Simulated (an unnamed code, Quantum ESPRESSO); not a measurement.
**Polarisability and absorbance of two-dimensional SiSe2 (model structure)**

Wanted: the polarisability per area and the absorbance of a SiSe2 (model structure) sheet. The cell was made here by substitution or stacking, whether or not such a phase is known. The cell is first relaxed with the unnamed code.

Calculated with Quantum ESPRESSO 7.5; DFT, PBE, plane waves with norm-conserving potentials (PseudoDojo), scalar-relativistic, independent-particle optical response without local fields and without the non-local commutator.

## 1. The structure

The cell holds 3 atoms: 2 Se and 1 Si. Its edges and angles: a = 3.558 Å, b = 3.558 Å, c = 29.505 Å, α = 90.0°, β = 90.0°, γ = 120.0°. All Sn replaced by Si in a single layer of SnSe2. Vacuum lies along c. The height across the vacuum is the one that the program set for its solve, not the one typed.

## 2. Relaxation

The structure was built or cut out here, so it is relaxed before any spectrum is computed.

This step: DFT, PBE, plane-wave PAW, default files, scalar-relativistic, relaxation (unnamed code).

input.yaml

```yaml
crystal:
  lattice:
    - [3.5576036888, 2.9e-09, 0.0]
    - [-1.7788018469, 3.0809751696, 0.0]
    - [0.0, 0.0, 19.055728]
  atoms:
    - { symbol: Se, position: [0.3333333333, 0.6666666667, 0.42515242] }
    - { symbol: Se, position: [0.6666666667, 0.3333333333, 0.57484758] }
    - { symbol: Si, position: [0.0, 0.0, 0.5] }
  periodic: [true, true, false]
kpoints:
  mp_grid: { grid: [7, 7, 1] }
scf:
  occupations: { method: fermi_dirac, width: 0.05 }
hamiltonian:
  xc: pbe
output:
  forces: true
  stress: true
relax:
  f_tol: 0.02
  max_steps: 50
  cell: {}
```

Command:

```bash
dft run input.yaml --threads 4 --pin off --max-ram 8192MiB --backend cpu --events-out ev --progress --plain --runs-dir out
```

Numbers of over 12 decimals in the logs are rounded to 6 here.

Output:

```text
Warning: crystal.periodic: the lattice vector that does not repeat stood 0.000° off the slab's normal, 19.056 Å along it as the deck builds it. The run solves the slab on a vector along the normal, 29.505 Å long, with every atom where it was (on the deck's vector they left 16.20 Å outside them, and the widest stretch free of ions among them is 1.43 Å). A fractional position that the run reports is one of the run's ce [...]
crystal.periodic: the lattice vector that does not repeat stood 0.000° off the slab's normal, 19.056 Å along it as the deck builds it. The run solves the slab on a vector along the normal, 29.505 Å long, with every atom where it was (on the deck's vector they left 16.20 Å outside them, and the widest stretch free of ions among them is 1.43 Å). A fractional position that the run reports is one of the run's cell, which [...]
Engine: dft, x86_64-unknown-linux-gnu
Pseudopotentials: kind: paw
Pseudopotential: Se, paw, valence charge 16, recommended cutoff 420 eV (normal), Se.paw
Pseudopotential: Si, paw, valence charge 4, recommended cutoff 420 eV (normal), Si.paw
Functional definition: PBE
  parameter kappa = 0.804
  parameter beta = 0.066725
  exchange = pbe_x(kappa = kappa, mu = beta*pi^2/3)
  correlation = pbe_c(beta = beta)
Crystal: 3 atoms, lattice volume = 323.402 Å³
Basis set: ecut = 420 eV, 6273 PW (Γ), exchange–correlation on 48×48×400 points (8 copies of the dense FFT grid, shifted against one another)
Bands: 22, of which v1, the nominal top of the filled ones, is band 18 counted from 1 (17 counted from 0)
Symmetry: 12 space group operations
Space group: P-3m1 (ITA 164), of the structure as read, at distance tolerance 6.9e-5 Å
k-points: 8 of 49
Non-local potential: Se, projectors of the file, l = 0: 2, l = 1: 2, l = 2: 3, l = 3: 1
Non-local potential: Si, projectors of the file, l = 0: 2, l = 1: 2, l = 2: 2
PAW form: soft (Blöchl's): semilocal exchange-correlation on the pseudo side does not see the compensation charge
PAW one-centre angular grid: Se, 590 points (default); XC on 64 Gauss nodes
PAW one-centre angular grid: Si, 110 points (default); XC on 64 Gauss nodes
Initial density: superposition of atomic densities (neutral atoms: chi_scale 0, normalization atom), corrected by the library's trained network
Initial wavefunctions: pseudopotential atomic-orbital guess
Functional: x = pbe(κ = 0.804, μ = 0.219515), c = pbe(β = 0.066725)
SCF iter   1: F=—  HF=-11574.943959 eV  |F-HF|=—  |Δ(HF+E_count)|=         —  Δρ=8.87e-4  dr2=5.23e-3  ethr=1.77e-3  ⟨swp⟩=12.1  Hψ=1224  notcnv=0
preconditioner: auto → none  [insulator: Δε(μ)=0.674 eV  Ē_g=9.862 eV  σ=0.050 eV  W_gap=1.00  n_scr=16 (ndim 8)  ℏωp=8.3 eV  f_vac=0.773  D(μ)=0.01/eV (n_scr^D=0)  ε∞_Penn≈1.7]
SCF iter   2: F=—  HF=-11574.941862 eV  |F-HF|=—  |Δ(HF+E_count)|=   2.10e-3  Δρ=5.63e-4  dr2=2.67e-3  ethr=1.45e-5  ⟨swp⟩=3.9  Hψ=422  notcnv=0
SCF iter   3: F=—  HF=-11574.941707 eV  |F-HF|=—  |Δ(HF+E_count)|=   1.55e-4  Δρ=2.95e-4  dr2=3.25e-4  ethr=7.41e-6  ⟨swp⟩=2.8  Hψ=278  notcnv=0
SCF iter   4: F=—  HF=-11574.942101 eV  |F-HF|=—  |Δ(HF+E_count)|=   3.94e-4  Δρ=1.14e-4  dr2=3.12e-5  ethr=9.04e-7  ⟨swp⟩=3.0  Hψ=284  notcnv=0
SCF iter   5: F=—  HF=-11574.942139 eV  |F-HF|=—  |Δ(HF+E_count)|=   3.83e-5  Δρ=3.13e-5  dr2=1.95e-6  ethr=8.66e-8  ⟨swp⟩=3.4  Hψ=288  notcnv=0
SCF iter   6: F=—  HF=-11574.942145 eV  |F-HF|=—  |Δ(HF+E_count)|=   5.79e-6  Δρ=4.51e-6  dr2=1.22e-7  ethr=5.41e-9  ⟨swp⟩=3.1  Hψ=318  notcnv=0
SCF iter   7: F=-11574.942145 eV  HF=-11574.942145 eV  |F-HF|=2.24e-9  |Δ(HF+E_count)|=   3.60e-8  Δρ=1.53e-6  dr2=1.10e-8  ethr=2.78e-10  ⟨swp⟩=6.4  Hψ=761  notcnv=0
SCF 1 converged in 7 iterations: F = -11574.942145 eV  dr2 = 1.10e-8
  greatest PAW one-centre occupation: 1.000 electrons in one spin orbital (limit 2), on the Se atom at site 1 (counted from 0), in its partial waves of l = 2
relax step   1: F+E_penalty+E_count = -11574.94214466 eV  Δ(F+E_penalty+E_count) = +0.000e0 eV  max|allowed force component| = 1.087e-2 eV/Å  Δτ_max = 0.0000 Å  P = -1.468 N/m  Ω = 323.402 Å³  fix = [c, alpha, beta]  reactions: c +0.000 N/m  (7 SCF iters, dr2 threshold 1.00e-7 eV, accepted)
Crystal: 3 atoms, lattice volume = 313.862 Å³
Basis set: ecut = 420 eV, 6141 PW (Γ), exchange–correlation on 48×48×400 points (8 copies of the dense FFT grid, shifted against one another)
Initial density: handed on by an earlier stage of this run
Initial wavefunctions: those handed on with the density
iter 1 solved again at ethr=1.24e-5 eV; its pass at ethr=3.10e-3 eV (dr2=4.46e-3 eV) is discarded
SCF iter   1: F=—  HF=-11574.951898 eV  |F-HF|=—  |Δ(HF+E_count)|=         —  Δρ=9.77e-4  dr2=5.04e-3  ethr=1.24e-5  ⟨swp⟩=3.0  Hψ=1298  notcnv=0
preconditioner: auto → none  [insulator: Δε(μ)=0.556 eV  Ē_g=9.932 eV  σ=0.050 eV  W_gap=0.99  n_scr=16 (ndim 8)  ℏωp=8.4 eV  f_vac=0.769  D(μ)=0.04/eV (n_scr^D=0)  ε∞_Penn≈1.7]
SCF iter   2: F=—  HF=-11574.950554 eV  |F-HF|=—  |Δ(HF+E_count)|=   1.34e-3  Δρ=5.09e-4  dr2=1.78e-3  ethr=1.24e-5  ⟨swp⟩=3.0  Hψ=305  notcnv=0
SCF iter   3: F=—  HF=-11574.950310 eV  |F-HF|=—  |Δ(HF+E_count)|=   2.44e-4  Δρ=2.54e-4  dr2=6.59e-4  ethr=4.94e-6  ⟨swp⟩=3.0  Hψ=283  notcnv=0
SCF iter   4: F=—  HF=-11574.950160 eV  |F-HF|=—  |Δ(HF+E_count)|=   1.50e-4  Δρ=7.70e-5  dr2=1.03e-5  ethr=1.83e-6  ⟨swp⟩=3.0  Hψ=260  notcnv=0
SCF iter   5: F=—  HF=-11574.950149 eV  |F-HF|=—  |Δ(HF+E_count)|=   1.08e-5  Δρ=2.37e-5  dr2=2.03e-6  ethr=2.87e-8  ⟨swp⟩=3.2  Hψ=306  notcnv=0
SCF iter   6: F=-11574.950149 eV  HF=-11574.950149 eV  |F-HF|=1.17e-8  |Δ(HF+E_count)|=   5.79e-8  Δρ=2.83e-6  dr2=1.07e-8  ethr=8.33e-10  ⟨swp⟩=4.9  Hψ=968  notcnv=0
SCF 2 converged in 6 iterations: F = -11574.950149 eV  dr2 = 1.07e-8
relax step   2: F+E_penalty+E_count = -11574.95014917 eV  Δ(F+E_penalty+E_count) = -8.005e-3 eV  max|allowed force component| = 2.705e-1 eV/Å  Δτ_max = 0.0311 Å  P = -0.113 N/m  Ω = 313.862 Å³  energy of the carried Pulay correction = +1.458e-4 eV  fix = [c, alpha, beta]  reactions: c -0.000 N/m  (6 SCF iters, dr2 threshold 3.00e-7 eV, accepted)
Crystal: 3 atoms, lattice volume = 308.798 Å³
Basis set: ecut = 420 eV, 6009 PW (Γ), exchange–correlation on 48×48×400 points (8 copies of the dense FFT grid, shifted against one another)
iter 1 solved again at ethr=2.39e-5 eV; its pass at ethr=3.10e-3 eV (dr2=8.60e-3 eV) is discarded
SCF iter   1: F=—  HF=-11574.927783 eV  |F-HF|=—  |Δ(HF+E_count)|=         —  Δρ=1.72e-3  dr2=1.01e-2  ethr=2.39e-5  ⟨swp⟩=3.4  Hψ=1294  notcnv=0
preconditioner: auto → none  [insulator: Δε(μ)=0.672 eV  Ē_g=10.214 eV  σ=0.050 eV  W_gap=1.00  n_scr=16 (ndim 8)  ℏωp=8.5 eV  f_vac=0.773  D(μ)=0.01/eV (n_scr^D=0)  ε∞_Penn≈1.7]
SCF iter   2: F=—  HF=-11574.925845 eV  |F-HF|=—  |Δ(HF+E_count)|=   1.94e-3  Δρ=7.28e-4  dr2=3.19e-3  ethr=2.39e-5  ⟨swp⟩=2.2  Hψ=263  notcnv=0
SCF iter   3: F=—  HF=-11574.925467 eV  |F-HF|=—  |Δ(HF+E_count)|=   3.78e-4  Δρ=4.50e-4  dr2=1.28e-3  ethr=8.86e-6  ⟨swp⟩=3.5  Hψ=313  notcnv=0
SCF iter   4: F=—  HF=-11574.925250 eV  |F-HF|=—  |Δ(HF+E_count)|=   2.17e-4  Δρ=1.07e-4  dr2=1.90e-5  ethr=3.56e-6  ⟨swp⟩=2.4  Hψ=245  notcnv=0
SCF iter   5: F=—  HF=-11574.925200 eV  |F-HF|=—  |Δ(HF+E_count)|=   5.03e-5  Δρ=1.59e-5  dr2=1.83e-6  ethr=5.29e-8  ⟨swp⟩=4.2  Hψ=405  notcnv=0
SCF iter   6: F=-11574.925199 eV  HF=-11574.925199 eV  |F-HF|=7.66e-10  |Δ(HF+E_count)|=   3.14e-7  Δρ=2.84e-6  dr2=2.09e-8  ethr=8.33e-10  ⟨swp⟩=7.4  Hψ=758  notcnv=0
SCF 3 converged in 6 iterations: F = -11574.925199 eV  dr2 = 2.09e-8
relax step   3: F+E_penalty+E_count = -11574.92519925 eV  Δ(F+E_penalty+E_count) = +2.495e-2 eV  max|allowed force component| = 5.774e-1 eV/Å  Δτ_max = 0.0566 Å  P = +1.844 N/m  Ω = 308.798 Å³  energy of the carried Pulay correction = +2.249e-4 eV  fix = [c, alpha, beta]  (6 SCF iters, dr2 threshold 3.00e-7 eV, rejected (line search))
[...]
relax step   4: F+E_penalty+E_count = -11574.95593473 eV  Δ(F+E_penalty+E_count) = -5.786e-3 eV  max|allowed force component| = 7.625e-3 eV/Å  Δτ_max = 0.0217 Å  P = -0.064 N/m  Ω = 315.064 Å³  energy of the carried Pulay correction = +1.272e-4 eV  fix = [c, alpha, beta]  reactions: c -0.000 N/m  (9 SCF iters, accepted)
[...]
relax step   5: F+E_penalty+E_count = -11574.95596227 eV  Δ(F+E_penalty+E_count) = -2.754e-5 eV  max|allowed force component| = 3.547e-4 eV/Å  Δτ_max = 0.0003 Å  P = +0.000 N/m  Ω = 314.756 Å³  energy of the carried Pulay correction = +1.319e-4 eV  fix = [c, alpha, beta]  reactions: c +0.000 N/m  (5 SCF iters, dr2 threshold 6.28e-9 eV, accepted)
Initial wavefunctions: pseudopotential atomic-orbital guess (no wavefunctions were taken with the density)
iter 1 solved again at ethr=5.18e-7 eV; its pass at ethr=3.10e-3 eV (dr2=1.87e-4 eV) is discarded
SCF iter   1: F=—  HF=-11574.955871 eV  |F-HF|=—  |Δ(HF+E_count)|=         —  Δρ=6.12e-6  dr2=2.51e-8  ethr=5.18e-7  ⟨swp⟩=5.4  Hψ=1845  notcnv=0
eigensolver tolerance schedule: the retry pair's looser diagonalisation over-reported the residual by 7420.09 of it (diagonalisation noise at an unbounded share of the residual, at the tolerance the schedule requests for it); recorded, not acted on — ethr = c·dr2/N_el stays at c = 1.0e-1
SCF iter   2: F=—  HF=-11574.955839 eV  |F-HF|=—  |Δ(HF+E_count)|=   3.20e-5  Δρ=3.46e-6  dr2=3.43e-8  ethr=6.98e-11  ⟨swp⟩=5.2  Hψ=580  notcnv=0
SCF iter   3: F=—  HF=-11574.955839 eV  |F-HF|=—  |Δ(HF+E_count)|=   1.88e-8  Δρ=2.14e-6  dr2=3.05e-8  ethr=6.98e-11  ⟨swp⟩=3.6  Hψ=322  notcnv=0
SCF iter   4: F=—  HF=-11574.955839 eV  |F-HF|=—  |Δ(HF+E_count)|=   3.04e-9  Δρ=9.07e-7  dr2=4.91e-10  ethr=6.98e-11  ⟨swp⟩=2.1  Hψ=225  notcnv=0
SCF iter   5: F=—  HF=-11574.955839 eV  |F-HF|=—  |Δ(HF+E_count)|=   2.03e-9  Δρ=8.72e-8  dr2=1.55e-11  ethr=1.00e-12  ⟨swp⟩=8.4  Hψ=1239  notcnv=0
SCF iter   6: F=-11574.955839 eV  HF=-11574.955839 eV  |F-HF|=5.82e-11  |Δ(HF+E_count)|=    0.00e0  Δρ=3.11e-8  dr2=4.33e-12  ethr=1.00e-12  ⟨swp⟩=6.6  Hψ=831  notcnv=0
SCF 6 converged in 6 iterations: F = -11574.955839 eV  dr2 = 4.33e-12
relax step   6: F+E_penalty+E_count = -11574.95583936 eV  Δ(F+E_penalty+E_count) = +1.229e-4 eV  max|allowed force component| = 3.746e-4 eV/Å  Δτ_max = 0.0000 Å  P = -0.000 N/m  Ω = 314.756 Å³  fix = [c, alpha, beta]  reactions: c -0.000 N/m  stress off target by 4.12e-4 N/m on what of the cell is left free  SCF on the basis re-selected at this cell (its energy is not comparable with the rows above)  (6 SCF iters)
basis re-selected at this cell: Δ(F+E_penalty+E_count) = +1.229e-4 eV, ΔP = -0.001 N/m vs the last step (what re-selecting the basis moved, of the pressure what is left beyond the Pulay correction that the steps carried, after the strain that the cell walked since its last selection, with what the two solves' SCF thresholds leave and, on support functions, any second-order correction that the steps lacked; it is no m [...]
SCF converged after 6 iterations
Free energy (F): -11574.955839 eV
Harris-Foulkes:  -11574.955839 eV  (|F-HF|=5.82e-11)
Internal energy: -11574.955458 eV  (E = F + TS)
E sigma→0 (E₀):  -11574.955649 eV
Entropy (-TS):   -0.000382 eV (-0.127 meV/atom)
Fermi energy:    -5.350680 eV
--- Per-component energies (eV) ---
  E_band       = -1233.868462
  E_kinetic    = 279.883190
  E_local      = -67842.482573  (includes V_loc(G=0)·N_el)
  E_nonlocal   = -1167.929672
  E_hartree    = 33652.562800
  E_xc         = -264.391298
  E_vxc        = -244.260501  (∫ρ·V_xc dr)
  E_paw        = -4334.903788  (= ΣΔE_a)
  E_vpaw       = 435.796913  (= ΣTr[D̂ρ^β])
  E_aug_tail   = -0.001209  (compensation charges beyond the density's cutoff)
  E_ewald      = 28102.307093
  E_smearing   = -0.000382  (= −TS)
  E_closure    = 0.000000  (closes the sum)
  Σ components = -11574.955839   (vs F -11574.955839, Δ=0.00e0)
--- Forces (eV/Å), atoms counted from 1 ---
  atom   1  Se     0.00000000     0.00000000    -0.00037464
  atom   2  Se    -0.00000000    -0.00000000     0.00037464
  atom   3  Si     0.00000000     0.00000000     0.00000000
  max |Σ_I F_I| component: 1.08e-19 eV/Å
--- 2D stress c σ (N/m, compression-positive) ---
       -0.000412       0.000000      -0.000000
        0.000000      -0.000412      -0.000000
       -0.000000      -0.000000      -0.000000
  P = ½ c Tr σ = -0.0004 N/m
--- Relaxed structure (5 steps of the walk, 4 accepted, 1 SCFs on fresh bases) ---
  F+E_penalty+E_count = -11574.95583936 eV   max|allowed force component| = 3.746e-4 eV/Å   (the final SCF, on the basis selected at the relaxed cell)
  cell:  # Å, volume = 314.7560 Å³
    - [3.509726, 2.8544366823748976e-9, 0]
    - [-1.754863, 3.039511, 0]
    - [0, 0, 29.505101]
  atoms:
    - { symbol: Se, position: [0.333333, 0.666667, 0.274273] }
    - { symbol: Se, position: [0.666667, 0.333333, 0.371573] }
    - { symbol: Si, position: [0, 0, 0.322923] }
```

It took 3.9 s on 4 threads of Intel Xeon 6975P-C (Granite Rapids), shared host; peak memory 0.65 GiB; 13 s of CPU time.

With the open boundary the program solves in a cell lengthened to 29.5 Å along the normal; volumes below are of that cell.

The steps of the relaxation:

```
step  energy less that of the first step (eV)  largest force component (eV/Å)  volume (Å³)
   1                                   0.0000                          0.0109       323.40
   2                                  -0.0080                          0.2705       313.86
   3                                   0.0169                          0.5774       308.80
   4                                  -0.0138                          0.0076       315.06
   5                                  -0.0138                          0.0004       314.76
  6*                                  -0.0137                          0.0004       314.76
```

Relaxation steps marked * repeat the geometry before them on a plane-wave basis chosen anew for their cell, so energy and pressure can jump there. Relaxation step 3 was tried and not accepted.

The run keeps the 12 symmetry operations that it works with, so distortions that break them were not tested.

```
cell as run  before  after  change
      a (Å)   3.558  3.510  -1.3 %
      b (Å)   3.558  3.510  -1.3 %
```

The relaxed structure:

```xyz
3
Lattice="3.5097 0.0000 0.0000 -1.7549 3.0395 0.0000 0.0000 0.0000 29.5051" Properties=species:S:1:pos:R:3
Se    0.0000    2.0263    8.0924
Se    1.7549    1.0132   10.9633
Si    0.0000    0.0000    9.5279
```

The relaxation ends with a largest force component of 3.8e-4 eV/Å.

(Part 1 of 4 ends here.)

[Machine, clock, banner and «Message from routine» lines are left out of the logs.]

[Logs are printed without paths, hosts, clocks, repeated set-up lines and the standing remarks that a program may print on its own settings, such as how far it seeks lower states.]

[Hosts, paths, dates, database ids (printed as entryN), source tags and the programs' standing remarks are cut or masked in the printed files.]
